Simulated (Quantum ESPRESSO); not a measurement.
# How volume moves the moments of KNiF3, part 2 of 2

Wanted: the trend of the moments of KNiF3 with volume.

Quantum ESPRESSO 7.5; PBE with U = 6 eV on Ni d (ortho-atomic projectors); plane waves with GBRV 1.5 PBE potentials, no spin-orbit coupling.

So far, absolute magnetization (μB): step 2 (volume 0.92, ferro +) 2.03; step 5 (cell volume +17.4 %, value 1.08 factor) 2.02.

The database entry behind the starting cell differs from later determinations by our own check (about 0.35 % short), so it need not match the best structure at ambient conditions.

## (6) An input with a fault

As a test, an input with a fault in it is run.

pw.in reads:

```
&CONTROL
  calculation = 'scf'
  prefix = 'pwscf'
  outdir = './tmp'
  pseudo_dir = './pseudo'
  disk_io = 'nowf'
  tprnfor = .true.
  tstress = .true.
/
&SYSTEM
  ibrav = 0
  nat = 5
  ntyp = 3
  input_dft = 'pbe96x'
  ecutwfc = 40
  ecutrho = 280
  nbnd = 34
  occupations = 'smearing'
  smearing = 'fd'
  degauss = 0.00367493
  nspin = 2
  starting_magnetization(1) = 0
  starting_magnetization(2) = 0.1111
  starting_magnetization(3) = 0
/
&ELECTRONS
  conv_thr = 1d-08
  electron_maxstep = 75
  mixing_beta = 0.3
/
ATOMIC_SPECIES
K      39.0983 k_pbe_v1.4.uspp.F.UPF
Ni     58.6934 ni_pbe_v1.4.uspp.F.UPF
F      18.9984 f_pbe_v1.4.uspp.F.UPF
CELL_PARAMETERS angstrom
   4.0000000000    0.0000000000    0.0000000000
   0.0000000000    4.0000000000    0.0000000000
   0.0000000000    0.0000000000    4.0000000000
ATOMIC_POSITIONS crystal
K       0.0000000000    0.0000000000    0.0000000000
Ni      0.5000000000    0.5000000000    0.5000000000
F       0.5000000000    0.5000000000    0.0000000000
F       0.0000000000    0.5000000000    0.5000000000
F       0.5000000000    0.0000000000    0.5000000000
K_POINTS automatic
6 6 6 0 0 0
HUBBARD {ortho-atomic}
U Ni-3d 6.0000
```

Launch:

```console
OMP_NUM_THREADS=1 mpirun -n 2 pw.x -nk 2 -in pw.in > pw.out
```

What it wrote:

```text
[banner, memory and clock lines left out]
Program PWSCF v.7.5 starts

     IMPORTANT: XC functional enforced from input :
     Exchange-correlation= PBE96X
                           (   0   0   3   4   0   0   0)
     Any further DFT definition will be discarded
     Please, verify this is what you really want

     Message from routine setup:
     using ibrav=0 with symmetry is DISCOURAGED, use correct ibrav instead

     bravais-lattice index     =            0
     lattice parameter (alat)  =       7.5589  a.u.
     unit-cell volume          =     431.8934 (a.u.)^3
     number of atoms/cell      =            5
     number of atomic types    =            3
     number of electrons       =        48.00
     number of Kohn-Sham states=           34
     kinetic-energy cutoff     =      40.0000  Ry
     charge density cutoff     =     280.0000  Ry
     scf convergence threshold =      1.0E-08
     mixing beta               =       0.3000
     number of iterations used =            8  plain     mixing
     Exchange-correlation= PBE96X
                           (   0   0   3   4   0   0   0)
     Hubbard projectors: ortho-atomic
     Hubbard parameters of DFT+U (Dudarev formulation) in eV:
     U(Ni-3d) =  6.0000

     Internal variables: lda_plus_u =T, lda_plus_u_kind = 0

     Internal variables: orbital_resolved =F, hub_pot_fix =F, apply_U = F

     [... lines left out ...]
     PseudoPot. # 1 for K  read from file:
     k_pbe_v1.4.uspp.F.UPF
     Pseudo is Ultrasoft + core correction, Zval =  9.0

     PseudoPot. # 2 for Ni read from file:
     ni_pbe_v1.4.uspp.F.UPF
     Pseudo is Ultrasoft + core correction, Zval = 18.0

     PseudoPot. # 3 for F  read from file:
     f_pbe_v1.4.uspp.F.UPF
     Pseudo is Ultrasoft, Zval =  7.0

     atomic species   valence    mass     pseudopotential
     K                 9.00    39.09830     K ( 1.00)
     Ni               18.00    58.69340     Ni( 1.00)
     F                 7.00    18.99840     F ( 1.00)

     Starting magnetic structure
     atomic species   magnetization
     K               0.000
     Ni              0.111
     F               0.000

     48 Sym. Ops., with inversion, found

   Cartesian axes

     site n.     atom                  positions (alat units)
         1        K      tau(   1) = (   0.0000000   0.0000000   0.0000000  )
         2        Ni     tau(   2) = (   0.5000000   0.5000000   0.5000000  )
         3        F      tau(   3) = (   0.5000000   0.5000000   0.0000000  )
         4        F      tau(   4) = (   0.0000000   0.5000000   0.5000000  )
         5        F      tau(   5) = (   0.5000000   0.0000000   0.5000000  )

     number of k points=    20  Fermi-Dirac smearing, width (Ry)=  0.0037

     Dense  grid:    34265 G-vectors     FFT dimensions: (  45,  45,  45)

     Smooth grid:    14771 G-vectors     FFT dimensions: (  32,  32,  32)

     Check: negative core charge=   -0.000006
     Generating pointlists ...
     new r_m :   0.2917 (alat units)  2.2048 (a.u.) for type    1
     new r_m :   0.2063 (alat units)  1.5590 (a.u.) for type    2
     new r_m :   0.2063 (alat units)  1.5590 (a.u.) for type    3

     Initial potential from superposition of free atoms

     starting charge      45.4966, renormalised to      48.0000

     STARTING HUBBARD OCCUPATIONS:

     =================== HUBBARD OCCUPATIONS ===================
     ------------------------ ATOM    2 ------------------------
     Tr[ns(  2)] (up, down, total) =   5.00000  3.00000  8.00000
     Atomic magnetic moment for atom   2 =   2.00000
     [... lines left out ...]
     Number of occupied Hubbard levels =    8.0000

     Atomic wfc used for Hubbard projectors are orthogonalized

     Starting wfcs are   33 randomized atomic wfcs +    1 random wfcs

     Self-consistent Calculation

     iteration #  1     ecut=    40.00 Ry     beta= 0.30
     Davidson diagonalization with overlap
     ethr =  1.00E-02,  avg # of iterations =  8.6

     =================== HUBBARD OCCUPATIONS ===================
     ------------------------ ATOM    2 ------------------------
     Tr[ns(  2)] (up, down, total) =   0.44708  0.35102  0.79811
     Atomic magnetic moment for atom   2 =   0.09606
     [... lines left out ...]
     Number of occupied Hubbard levels =    0.7981

     total energy              =    -460.90700608 Ry
     estimated scf accuracy    <      69.32856200 Ry

     total magnetization       =     0.03 Bohr mag/cell
     absolute magnetization    =     0.22 Bohr mag/cell

     [... further iterations left out ...]

     iteration # 25     ecut=    40.00 Ry     beta= 0.30
     Davidson diagonalization with overlap
     ethr =  2.40E-11,  avg # of iterations =  3.8

     Magnetic moment per site  (integrated on atomic sphere of radius R)
     atom   1 (R=0.292)  charge=  7.4162  magn=  0.0032
     atom   2 (R=0.206)  charge= 14.7388  magn=  1.5746
     atom   3 (R=0.206)  charge=  5.9708  magn=  0.0446
     atom   4 (R=0.206)  charge=  5.9708  magn=  0.0446
     atom   5 (R=0.206)  charge=  5.9708  magn=  0.0446

     End of self-consistent calculation

     =================== HUBBARD OCCUPATIONS ===================
     ------------------------ ATOM    2 ------------------------
     Tr[ns(  2)] (up, down, total) =   4.77629  3.05903  7.83532
     Atomic magnetic moment for atom   2 =   1.71727
     [... lines left out ...]
     Number of occupied Hubbard levels =    7.8353

     [... lines left out ...]
     the Fermi energy is    22.5737 ev

!    total energy              =    -477.40774496 Ry
     estimated scf accuracy    <          1.3E-09 Ry
     smearing contrib. (-TS)   =      -0.00016680 Ry
     internal energy E=F+TS    =    -477.40757816 Ry

     The total energy is F=E-TS. E is the sum of the following terms:
     one-electron contribution =    -356.75805865 Ry
     hartree contribution      =     183.15447170 Ry
     xc contribution           =      -0.95931870 Ry
     ewald contribution        =    -302.95325932 Ry
     Hubbard energy            =       0.10858682 Ry

     total magnetization       =     1.93 Bohr mag/cell
     absolute magnetization    =     1.93 Bohr mag/cell

     convergence has been achieved in  25 iterations

     Forces acting on atoms (cartesian axes, Ry/au):

     atom    1 type  1   force =     0.00000000    0.00000000    0.00000000
     atom    2 type  2   force =     0.00000000    0.00000000    0.00000000
     atom    3 type  3   force =     0.00000000    0.00000000    0.00000000
     atom    4 type  3   force =     0.00000000    0.00000000    0.00000000
     atom    5 type  3   force =     0.00000000    0.00000000    0.00000000

     Total force =     0.000000     Total SCF correction =     0.000000

     Computing stress (Cartesian axis) and pressure

          total   stress  (Ry/bohr**3)                   (kbar)     P=     1096.88
   0.00745643   0.00000000   0.00000000         1096.88        0.00        0.00
   0.00000000   0.00745643   0.00000000            0.00     1096.88        0.00
   0.00000000   0.00000000   0.00745643            0.00        0.00     1096.88
```

The job ended after 49 s (2 MPI ranks of Intel Xeon Platinum 8259CL at 2.50GHz (Skylake/Cascade Lake), shared host; peak memory 0.33 GiB).

Convergence was reached, yet the input spoils the result.

The fault in the input: a mistyped functional, which the program reads as gradient terms without local exchange and correlation.

The two runs compared:

```csv
quantity,this run,same start on sound input,difference
largest moment (μB),1.5747,1.7760,-0.201
magnetization (μB),1.932,2,-0.0680
absolute magnetization (μB),1.933,2.025,-0.0920
```

The two runs differ clearly in the largest moment: 1.57 μB against 1.78 μB.

## (7) The series

The runs not shown differ from these in the moved quantity alone.

States, by row:

```csv
volume,ferro +,"antiferro q=(0,1/2,1/2) +-",no spin polarisation
0.92,ferromagnetic,antiferromagnetic,non-magnetic
0.96,ferromagnetic,antiferromagnetic,non-magnetic
1,ferromagnetic,antiferromagnetic,non-magnetic
1.04,ferromagnetic,antiferromagnetic,non-magnetic
1.08,ferromagnetic,antiferromagnetic,non-magnetic
```

The largest site moment by volume:

```csv
volume (factor),ferro + (μB),"antiferro q=(0,1/2,1/2) +- (μB)"
0.9200,1.76,1.73
0.9600,1.77,1.74
1.0000,1.78,1.75
1.0400,1.78,1.76
1.0800,1.79,1.77
```

Energy less that of the parallel start against volume; values in meV a seeded atom:

```csv
volume (factor),"antiferro q=(0,1/2,1/2) +-",no spin polarisation
0.9200,-61.3,2380
0.9600,-53.2,2463
1.0000,-46.4,2537
1.0400,-40.8,2602
1.0800,-36.1,2661
```

Table of energy over the lowest by volume; values in meV an atom:

```csv
volume (factor),ferro +,"antiferro q=(0,1/2,1/2) +-",no spin polarisation
0.9200,96.5,84.3,573
0.9600,53.0,42.4,546
1.0000,25.6,16.3,533
1.0400,11.1,2.96,532
1.0800,7.22,0,539
```

## (8) Results

- moment, parallel start: 1.76 to 1.79 μB
- states met from these starts: antiferromagnetic and ferromagnetic

The moment of the parallel start goes from 1.76 μB at 0.92 to 1.79 μB at 1.08. The net moment of the cell goes from 2 to 2 μB. The radius of the spheres follows the nearest distance, so part of the change of the site moments is the spheres'. The largest moment of the start antiferro q=(0,1/2,1/2) +- lies between 1.73 and 1.77 μB. The start antiferro q=(0,1/2,1/2) +- lies under the parallel one at every finished point, by 36.1 to 61.3 meV a seeded atom.

[Logs and program files are shortened in this print: banners, set-up blocks, solver, clock and traceback lines can be left out without a mark of their own.]

[Logs are printed without paths, hosts, clocks, repeated set-up lines and the standing remarks that a program may print on its own settings, such as how far it seeks lower states.]

[Hosts, paths, dates, database ids (printed as entryN), source tags and the programs' standing remarks are cut or masked in the printed files.]

[Where a cell is said to come from a database of computed structures, the database is the Materials Project.]
